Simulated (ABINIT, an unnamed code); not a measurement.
## RbCl (Fm-3m): zone-centre phonons

Aim: the zone-centre modes of RbCl (Fm-3m).

Method: DFT LDA, scalar-relativistic, plane waves, PseudoDojo norm-conserving pseudopotentials, in ABINIT 10.8.3.

The database entry behind the starting cell differs from later determinations by our own check (about 0.5 % short), so it need not match the best structure at ambient conditions.

## (1) Starting point

It takes space group Fm-3m (No. 225, cubic). The conventional cell has a = 6.381 Å, b = 6.381 Å, c = 6.381 Å, α = 90.00°, β = 90.00°, γ = 90.00°. Nearest to Rb lie 6 Cl at 3.19 Å. Nearest to Cl lie 6 Rb at 3.19 Å. Farther neighbours and most contacts between anions are not listed.

## (2) Relaxing the cell and atoms

The harmonic expansion needs vanishing forces, and a free crystal bears no stress, so cell and atoms are brought to rest. Stress is more sensitive to the basis than forces are: the last 3 Ha under the cutoff are smoothed with ecutsm, and the cutoff is raised above that of the later runs.

The starting cell comes from a relaxation made beforehand in the unnamed code (LDA, PseudoDojo NC).

The input, relax.abi:

```
# relaxation
ionmov 2
optcell 2
dilatmx 1.08
ntime 40
tolmxf 1.0d-05
tolvrs 1.0d-14
prtwf 0
prtden 0
chksymtnons 0

# basis, mesh and filling
ecut 31.0
ecutsm 3.0
ngkpt 6 6 6
nshiftk 1
shiftk 0.0 0.0 0.0
istwfk *1
occopt 1
nband 8
nstep 100
diemac 9.0
prtebands 0
prtgsr 0
useylm 1

# cell and atoms
acell 3*1.0 Angstrom
rprim 
    0.0 3.190521038 3.190521038
    3.190521038 0.0 3.190521038
    3.190521038 3.190521038 0.0
ntypat 2
znucl 37 17
natom 2
typat 1 2
xred 
    0.0 0.0 0.0
    0.5 0.5 0.5
pp_dirpath "./pseudo"
pseudos "Rb.upf, Cl.upf"
```

Started as:

```console
$ OMP_NUM_THREADS=1 mpirun -n 2 abinit relax.abi > relax.log
```

Numbers of over 12 decimals in the logs are rounded to 6 here.

relax.abo, the main output file:

```text
[banners, grids, parts of the stress and lines that vanish by symmetry left out]
- input  file    -> relax.abi
- output file    -> relax.abo
- root for input  files -> relaxi
[...]
Symmetries : space group Fm -3 m (#225); Bravais cF (face-center cubic)
[...]
mpw =        4576          nfft =      110592          nkpt =          16
[...]
== DATASET  1 ==================================================================
[...]
cutoff_energies: {ecut:  31.0, pawecutdg:  -1.0, }
[...]
ETOT  1  -43.614058449643    -4.361E+01 1.753E-01 1.203E+02
 ETOT  2  -43.651499658744    -3.744E-02 5.131E-06 6.900E+00
 ETOT  3  -43.652522442136    -1.023E-03 8.943E-06 1.266E+00
 ETOT  4  -43.652620988378    -9.855E-05 2.449E-06 5.684E-02
 ETOT  5  -43.652626690985    -5.703E-06 9.751E-08 1.770E-03
[...]
At SCF step   12       vres2   =  1.31E-15 < tolvrs=  1.00E-14 =>converged.
[...]
sigma(1 1)=  1.06912892E-06  sigma(3 2)=  0.00000000E+00
  sigma(2 2)=  1.06912892E-06  sigma(3 1)=  0.00000000E+00
  sigma(3 3)=  1.06912892E-06  sigma(2 1)=  0.00000000E+00
[...]
convergence: {deltae: -4.832E-13, res2:  1.311E-15, residm:  1.724E-19, diffor: null, }
etotal    :  -4.36526268E+01
[...]
ETOT  1  -43.652626815977    -4.365E+01 5.149E-11 2.136E-04
[...]
At SCF step    8       vres2   =  3.51E-16 < tolvrs=  1.00E-14 =>converged.
[...]
sigma(1 1)=  9.98313803E-07  sigma(3 2)=  0.00000000E+00
  sigma(2 2)=  9.98313803E-07  sigma(3 1)=  0.00000000E+00
  sigma(3 3)=  9.98313803E-07  sigma(2 1)=  0.00000000E+00
[...]
convergence: {deltae: -2.203E-12, res2:  3.515E-16, residm:  1.835E-19, diffor: null, }
etotal    :  -4.36526268E+01
[...]
ETOT  1  -43.652623118448    -4.365E+01 1.966E-09 4.226E-02
[...]
ETOT  8  -43.652627130349    -3.887E-12 3.347E-17 6.997E-14
 ETOT  9  -43.652627130347     1.940E-12 3.567E-19 5.639E-15
 At SCF step    9       vres2   =  5.64E-15 < tolvrs=  1.00E-14 =>converged.
[...]
sigma(1 1)= -2.64400123E-09  sigma(3 2)=  0.00000000E+00
  sigma(2 2)= -2.64400122E-09  sigma(3 1)=  0.00000000E+00
  sigma(3 3)= -2.64400122E-09  sigma(2 1)=  0.00000000E+00
[...]
convergence: {deltae:  1.940E-12, res2:  5.639E-15, residm:  3.567E-19, diffor: null, }
etotal    :  -4.36526271E+01
[...]
At Broyd/MD step   3, gradients are converged :
[...]
sigma(1 1)= -2.64400123E-09  sigma(3 2)=  0.00000000E+00
  sigma(2 2)= -2.64400122E-09  sigma(3 1)=  0.00000000E+00
  sigma(3 3)= -2.64400122E-09  sigma(2 1)=  0.00000000E+00
[...]
- sigma(1 1)= -7.77892017E-05  sigma(3 2)=  0.00000000E+00
- sigma(2 2)= -7.77892016E-05  sigma(3 1)=  0.00000000E+00
- sigma(3 3)= -7.77892016E-05  sigma(2 1)=  0.00000000E+00
[...]
fcart     -0.0000000000E+00 -0.0000000000E+00 -0.0000000000E+00
           strten     -2.6440012259E-09 -2.6440012233E-09 -2.6440012215E-09
================================================================================

[key lines of the parts left out:]
pressure_GPa:   7.7789E-05
Total energy (etotal) [Ha]= -4.36526271303467E+01
```

Wall time 59 s (2 MPI ranks of Intel Xeon at 2.70GHz, shared host).

Little changed from the start: no atom moved by 0.005 Å and no cell edge by 0.1 %.

Numbers from this step:

| Property | Result |
| --- | --- |
| volume per atom | 32.43 Å³ |
| pressure | 7.78e-5 GPa |

## (3) Ground state

First-order wavefunctions inherit every error of the ground state, hence the very tight tolvrs. The mesh is shifted off Γ, since shifted meshes converge sums over the zone faster.

The input, gs.abi:

```
# ground state
tolvrs 1.0d-16
prtden 1
prtwf 1

# basis, mesh and filling
ecut 24.0
ngkpt 4 4 4
nshiftk 4
shiftk 
    0.5 0.5 0.5
    0.5 0.0 0.0
    0.0 0.5 0.0
    0.0 0.0 0.5
istwfk *1
occopt 1
nband 8
nstep 100
diemac 9.0
prtebands 0
prtgsr 0
useylm 1

# cell and atoms
acell 3*1.0 Angstrom
rprim 
    0.0 3.188978174 3.188978174
    3.188978174 0.0 3.188978174
    3.188978174 3.188978174 0.0
ntypat 2
znucl 37 17
natom 2
typat 1 2
xred 
    0.0 0.0 0.0
    0.5 0.5 0.5
pp_dirpath "./pseudo"
pseudos "Rb.upf, Cl.upf"
```

Started as:

```console
$ OMP_NUM_THREADS=1 mpirun -n 2 abinit gs.abi > gs.log
```

gs.abo, the main output file:

```text
[banners, grids, parts of the stress and lines that vanish by symmetry left out]
- input  file    -> gs.abi
- output file    -> gs.abo
- root for input  files -> gsi
[...]
Symmetries : space group Fm -3 m (#225); Bravais cF (face-center cubic)
[...]
mpw =        2481          nfft =       64000          nkpt =          10
[...]
== DATASET  1 ==================================================================
[...]
cutoff_energies: {ecut:  24.0, pawecutdg:  -1.0, }
[...]
ETOT  1  -43.627011129340    -4.363E+01 2.992E-02 8.343E+01
 ETOT  2  -43.650118005482    -2.311E-02 1.953E-06 8.583E+00
 ETOT  3  -43.652326462024    -2.208E-03 2.067E-05 6.492E-01
 ETOT  4  -43.652413997910    -8.754E-05 1.595E-06 5.134E-03
 ETOT  5  -43.652414900323    -9.024E-07 1.684E-08 4.243E-04
[...]
ETOT 12  -43.652414939859     5.684E-13 5.085E-21 4.150E-16
 ETOT 13  -43.652414939859    -6.608E-13 9.621E-22 6.521E-18
 At SCF step   13       vres2   =  6.52E-18 < tolvrs=  1.00E-16 =>converged.
[...]
sigma(1 1)=  3.37173904E-06  sigma(3 2)=  0.00000000E+00
  sigma(2 2)=  3.37173904E-06  sigma(3 1)=  0.00000000E+00
  sigma(3 3)=  3.37173904E-06  sigma(2 1)=  0.00000000E+00
[...]
convergence: {deltae: -6.608E-13, res2:  6.521E-18, residm:  9.621E-22, diffor: null, }
etotal    :  -4.36524149E+01
[...]
sigma(1 1)=  3.37173904E-06  sigma(3 2)=  0.00000000E+00
  sigma(2 2)=  3.37173904E-06  sigma(3 1)=  0.00000000E+00
  sigma(3 3)=  3.37173904E-06  sigma(2 1)=  0.00000000E+00
[...]
- sigma(1 1)=  9.91999874E-02  sigma(3 2)=  0.00000000E+00
- sigma(2 2)=  9.91999874E-02  sigma(3 1)=  0.00000000E+00
- sigma(3 3)=  9.91999874E-02  sigma(2 1)=  0.00000000E+00
[...]
fcart     -0.0000000000E+00 -0.0000000000E+00 -0.0000000000E+00
           strten      3.3717390380E-06  3.3717390380E-06  3.3717390380E-06
================================================================================

[key lines of the parts left out:]
pressure_GPa:  -9.9200E-02
```

Elapsed: 12 s, on 2 MPI ranks; 24 s of CPU time.

Numbers from this step:

```yaml
pressure: -0.09920 GPa
```

The cell stands at -0.099 GPa, close enough for phonons.

## (4) Empty bands

Empty bands on the ground state's density check that the gap assumed so far is there in this cell.

The input, gap.abi:

```
# empty bands on the ground state's density
iscf -2
getden_filepath "gso_DEN"
tolwfr 1.0d-12
nbdbuf 2
prtwf 0

# basis, mesh and filling
ecut 24.0
ngkpt 6 6 6
nshiftk 1
shiftk 0.0 0.0 0.0
istwfk *1
occopt 1
nband 12
nstep 100
diemac 9.0
prtebands 0
prtgsr 0
useylm 1

# cell and atoms
acell 3*1.0 Angstrom
rprim 
    0.0 3.188978174 3.188978174
    3.188978174 0.0 3.188978174
    3.188978174 3.188978174 0.0
ntypat 2
znucl 37 17
natom 2
typat 1 2
xred 
    0.0 0.0 0.0
    0.5 0.5 0.5
pp_dirpath "./pseudo"
pseudos "Rb.upf, Cl.upf"
```

Started as:

```console
$ OMP_NUM_THREADS=1 mpirun -n 2 abinit gap.abi > gap.log
```

gap.abo, the main output file:

```text
[banners, grids, parts of the stress and lines that vanish by symmetry left out]
- input  file    -> gap.abi
- output file    -> gap.abo
- root for input  files -> gapi
[...]
Symmetries : space group Fm -3 m (#225); Bravais cF (face-center cubic)
[...]
mpw =        2485          nfft =       64000          nkpt =          16
[...]
== DATASET  1 ==================================================================
[...]
cutoff_energies: {ecut:  24.0, pawecutdg:  -1.0, }
[...]
-outvars: echo values of variables after computation
            acell      1.8897261259E+00  1.8897261259E+00  1.8897261259E+00 Bohr
================================================================================
```

The job ended after 12 s (2 MPI ranks).

Read from the output:

```
gap on the k-mesh : 4.847 eV
```

In this cell the gap on the mesh is 4.8 eV, direct, so fixed occupations hold.

## (5) Zone-centre response

The derivative of the wavefunctions by k comes first, since the response to a field is built on it; then the field and the displacements that symmetry doesn't supply are solved at q = 0.

It reads the wavefunctions written in step 3.

The input, dfpt_gamma.abi:

```
ndtset 2

# common to the responses
getwfk_filepath "gso_WFK"
kptopt 2
nqpt 1
qpt 0.0 0.0 0.0
asr 0
chneut 0

# d/dk
rfelfd1 2
rfdir1 1 1 1
iscf1 -3
tolwfr1 1.0d-20

# displacements, field
rfphon2 1
rfatpol2 1 2
rfdir2 1 1 1
rfelfd2 3
getddk2 1
tolvrs2 1.0d-10
prtwf2 0

# basis, mesh and filling
ecut 24.0
ngkpt 4 4 4
nshiftk 4
shiftk 
    0.5 0.5 0.5
    0.5 0.0 0.0
    0.0 0.5 0.0
    0.0 0.0 0.5
istwfk *1
occopt 1
nband 8
nstep 100
diemac 9.0
prtebands 0
prtgsr 0
useylm 1

# cell and atoms
acell 3*1.0 Angstrom
rprim 
    0.0 3.188978174 3.188978174
    3.188978174 0.0 3.188978174
    3.188978174 3.188978174 0.0
ntypat 2
znucl 37 17
natom 2
typat 1 2
xred 
    0.0 0.0 0.0
    0.5 0.5 0.5
pp_dirpath "./pseudo"
pseudos "Rb.upf, Cl.upf"
```

Started as:

```console
$ OMP_NUM_THREADS=1 mpirun -n 2 abinit dfpt_gamma.abi > dfpt_gamma.log
```

dfpt_gamma.abo, the main output file:

```text
[banners, grids, parts of the stress and lines that vanish by symmetry left out]
- input  file    -> dfpt_gamma.abi
- output file    -> dfpt_gamma.abo
- root for input  files -> dfpt_gammai
[...]
DATASET    1 : space group Fm -3 m (#225); Bravais cF (face-center cubic)
[...]
nfft =       64000          nkpt =         128
[...]
DATASET    2 : space group Fm -3 m (#225); Bravais cF (face-center cubic)
[...]
nfft =       64000          nkpt =         128
[...]
== DATASET  1 ==================================================================
[...]
cutoff_energies: {ecut:  24.0, pawecutdg:  -1.0, }
[...]
- 17.00000   7.00000  180309                  znucl, zion, pspdat
[...]
Perturbation : derivative vs k along direction   1
[...]
-ETOT  1  -12.669013029044     -1.267E+01 1.450E-01 0.000E+00
 ETOT  2  -12.703306854702     -3.429E-02 8.120E-04 0.000E+00
 ETOT  3  -12.703604922002     -2.981E-04 1.366E-05 0.000E+00
 ETOT  4  -12.703608020132     -3.098E-06 1.064E-07 0.000E+00
 ETOT  5  -12.703608054653     -3.452E-08 2.200E-09 0.000E+00
[...]
At SCF step   12   max residual=  9.96E-21 < tolwfr=  1.00E-20 =>converged.
[...]
Perturbation : derivative vs k along direction   2
[...]
-ETOT  1  -12.669013028843     -1.267E+01 1.450E-01 0.000E+00
[...]
At SCF step   12   max residual=  9.96E-21 < tolwfr=  1.00E-20 =>converged.
[...]
Perturbation : derivative vs k along direction   3
[...]
-ETOT  1  -12.669013028643     -1.267E+01 1.450E-01 0.000E+00
[...]
At SCF step   12   max residual=  9.96E-21 < tolwfr=  1.00E-20 =>converged.
[...]
1        1       1.3135408934   -0.0000000000
     1        2       0.6567704467    0.0000000000
     1        3       0.6567704467   -0.0000000000
     2        1       0.6567704467    0.0000000000
     2        2       1.3135408934   -0.0000000000
     2        3       0.6567704467   -0.0000000000
     3        1       0.6567704467   -0.0000000000
     3        2       0.6567704467   -0.0000000000
     3        3       1.3135408934   -0.0000000000
[...]
== DATASET  2 ==================================================================
[...]
cutoff_energies: {ecut:  24.0, pawecutdg:  -1.0, }
[...]
Perturbation : displacement of atom   1   along direction   1
[...]
-ETOT  1   1.832821     -1.383E+03 5.352E+00 7.006E+01
[...]
At SCF step   10       vres2   =  1.66E-13 < tolvrs=  1.00E-10 =>converged.
[...]
Perturbation : displacement of atom   2   along direction   1
[...]
-ETOT  1   2.010788     -8.890E+02 3.369E+00 9.295E+02
[...]
At SCF step   10       vres2   =  1.97E-11 < tolvrs=  1.00E-10 =>converged.
[...]
Perturbation : homogeneous electric field along direction   1
[...]
-ETOT  1  -36.061768566821     -3.606E+01 9.767E-01 1.599E+04
[...]
ETOT 10  -43.114810867495     -7.340E-12 1.085E-13 1.034E-09
 ETOT 11  -43.114810867495     -4.974E-13 6.311E-15 2.838E-11
 At SCF step   11       vres2   =  2.84E-11 < tolvrs=  1.00E-10 =>converged.
[...]
Dielectric tensor, in cartesian coordinates,
[...]
1    4   1    4         2.5182208013        -0.0000000000
   1    4   2    4        -0.0000000000        -0.0000000000
   1    4   3    4        -0.0000000000        -0.0000000000
   2    4   1    4        -0.0000000000        -0.0000000000
   2    4   2    4         2.5182208013        -0.0000000000
   2    4   3    4        -0.0000000000        -0.0000000000
   3    4   1    4        -0.0000000000        -0.0000000000
   3    4   2    4        -0.0000000000        -0.0000000000
   3    4   3    4         2.5182208013        -0.0000000000
  Effective charges, in cartesian coordinates,
[...]
1    1   1    4         1.1584018726         0.0000000000
   2    1   1    4        -0.0000000000         0.0000000000
   3    1   1    4         0.0000000000         0.0000000000
   1    2   1    4        -1.1574495640         0.0000000000
   2    2   1    4        -0.0000000000         0.0000000000
[...]
Effective charges, in cartesian coordinates,
[...]
2    4   1    2         0.0000000000         0.0000000000
   3    4   1    2         0.0000000000         0.0000000000
   1    4   2    2        -0.0000000000         0.0000000000
   2    4   2    2        -1.1574497656         0.0000000000
   3    4   2    2        -0.0000000000         0.0000000000
   1    4   3    2         0.0000000000         0.0000000000
   2    4   3    2         0.0000000000         0.0000000000
   3    4   3    2        -1.1574497656         0.0000000000
  Phonon wavevector (reduced coordinates) :  0.00000  0.00000  0.00000
 Phonon energies in Hartree :
[...]
Phonon frequencies in cm-1    :
-  4.098245E-01  4.098246E-01  4.098249E-01  1.319182E+02  1.319182E+02
-  1.319182E+02
  Phonon at Gamma, with non-analyticity in the
[...]
Phonon energies in Hartree :
[...]
Phonon frequencies in cm-1    :
-  4.098245E-01  4.098246E-01  4.113524E-01  1.319182E+02  1.319182E+02
-  1.830751E+02
  Phonon at Gamma, with non-analyticity in the
[...]
Phonon energies in Hartree :
[...]
Phonon frequencies in cm-1    :
-  4.098245E-01  4.098249E-01  4.113521E-01  1.319182E+02  1.319182E+02
-  1.830751E+02
  Phonon at Gamma, with non-analyticity in the
[...]
Phonon energies in Hartree :
[...]
Phonon frequencies in cm-1    :
-  4.098246E-01  4.098249E-01  4.113519E-01  1.319182E+02  1.319182E+02
-  1.830751E+02
[...]
fcart2     0.0000000000E+00  0.0000000000E+00  0.0000000000E+00
           strten2     0.0000000000E+00  0.0000000000E+00  0.0000000000E+00
================================================================================
```

Run time: 4.5 min. Hardware: 2 MPI ranks.

Read from the output:

```
miss of the charge sum rule                                       : 9.52e-4 e
largest acoustic frequency at the zone centre before the sum rule : 0.41 cm⁻¹
highest optical zone-centre mode (no LO-TO term)                  : 131.9 cm⁻¹
lowest optical zone-centre mode                                   : 131.9 cm⁻¹
mean high-frequency dielectric constant                           : 2.518
largest Born charge in size (third of the trace)                  : 1.158 e
```

Born charge (rows field, columns displacement), before the sum rule (e), principal values of the symmetric part by kind of site:

```tsv
atom	atoms with these values	low	middle	high	mean
Rb1	1	1.16	1.16	1.16	1.16
Cl2	1	-1.16	-1.16	-1.16	-1.16
```

In full for Rb1:

```
1.16 0.00 0.00
0.00 1.16 0.00
0.00 0.00 1.16
```

High-frequency dielectric tensor:

```
2.52 0.00 0.00
0.00 2.52 0.00
0.00 0.00 2.52
```

The acoustic modes at Γ come out as far as 0.4 cm⁻¹ from zero, where they should vanish, a small numerical error; the Born charges miss their sum rule by 9.5e-4 e, which is good.

[end of part 1 of 2]

[Host names and launcher messages were left out of these logs when they were recorded.]

[Logs are printed without paths, hosts, clocks, repeated set-up lines and the standing remarks that a program may print on its own settings, such as how far it seeks lower states.]

[Hosts, paths, dates, database ids (printed as entryN), source tags and the programs' standing remarks are cut or masked in the printed files.]
